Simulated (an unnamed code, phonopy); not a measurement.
## LiH: free energy at 0 K against volume, fitted and tested on a withheld row

The database entry behind the starting cell differs from later determinations by our own check (the deuteride, about 0.2 % short), so it need not match the best structure at ambient conditions.

System: LiH, 1 Li and 1 H in the cell, space group Fm-3m. From the study “Quasi-harmonic thermodynamics of LiH (Fm-3m)”.

Method: DFT LDA, scalar-relativistic, plane waves, PAW (unnamed code). The cutoff lies under the value recommended for these files.

Computed values, one withheld:

```tsv
volume (Å³/atom)	free energy at 0 K (meV/atom)
7.4877	6.50
7.6005	5.06
7.6884	?
7.8945	3.32
8.1061	3.68
8.3234	5.28
8.5466	8.06
```

**Question.** Fit the rows given and predict the free energy at 0 K at volume = 7.6884 Å³/atom.

**Law.** Energy against volume follows the Birch–Murnaghan form, which is a polynomial in the Eulerian strain: third order, a cubic in t = (V/7.8945)^(−2/3) − 1. In symbols, E = c0 + c1 t + c2 t² + c3 t³, with free energy at 0 K in meV/atom.

**Fit.** Least squares on 6 rows gives c0 = 3.3206, c1 = 15.4531, c2 = 2056.81 and c3 = -538.785.

```tsv
volume (Å³/atom)	t	computed	fit	computed − fit
7.4877	0.035899	6.50	6.501	-0.001
7.6005	0.025624	5.06	5.058	0.002
7.8945	0	3.32	3.321	-0.001
8.1061	-0.017479	3.68	3.682	-0.002
8.3234	-0.034655	5.28	5.278	0.002
8.5466	-0.051536	8.06	8.061	-0.001
```

The slope vanishes at t = -0.003751, so the minimum lies at V = 7.8945 × (1 + t)^(−3/2) = 7.939 Å³/atom. There B = V d²E/dV² = (4/9)(1 + t)² (d²E/dt²) / V = 36.7 GPa.

**Prediction.** At volume = 7.6884 Å³/atom, t = 0.017792, so the law predicts 4.244 meV/atom. The computed value is 4.23 meV/atom, 0.014 below the prediction. The row lies between fitted rows, so this is an interpolation. The miss is 8.7 times the rms residual of the fit, 0.002.

Measured cost of this study's runs, whether or not they are used above (unnamed code, LDA, LiH, 2 atoms), all on 4 threads of Intel Xeon Platinum 8559C (Emerald Rapids), shared host:

| run | k-mesh | cutoff | q-mesh | runs | wall time |
| --- | --- | --- | --- | --- | --- |
| SCF | 8×8×8 | 420 eV | – | 1 | 1.4 s |
| cell relaxation | 10×10×10 | 420 eV | – | 2 | 0.9 to 1.7 s each |
| cell relaxation | 12×12×12 | 420 eV | – | 1 | 0.77 s |
| DFPT phonons and thermal expansion | 12×12×12 | 487.2 eV | 2×2×2 | 1 | 32 s |
| DFPT phonons and thermal expansion | 8×8×8 | 487.2 eV | 4×4×4 | 1 | 67 s |
| cell relaxation | 12×12×12 | 320 eV | – | 1 | 0.76 s |
| DFPT phonons and thermal expansion | 12×12×12 | 320 eV | 4×4×4 | 1 | 1.7 min |
| finite-displacement phonons and thermal expansion | 12×12×12 | 487.2 eV | 4×4×4 | 1 | 3.3 min |

[Logs are printed without paths, hosts, clocks, repeated set-up lines and the standing remarks that a program may print on its own settings, such as how far it seeks lower states.]

[Hosts, paths, dates, database ids (printed as entryN), source tags and the programs' standing remarks are cut or masked in the printed files.]

[A step with changed settings may run another functional than the one named; its input shows which.]
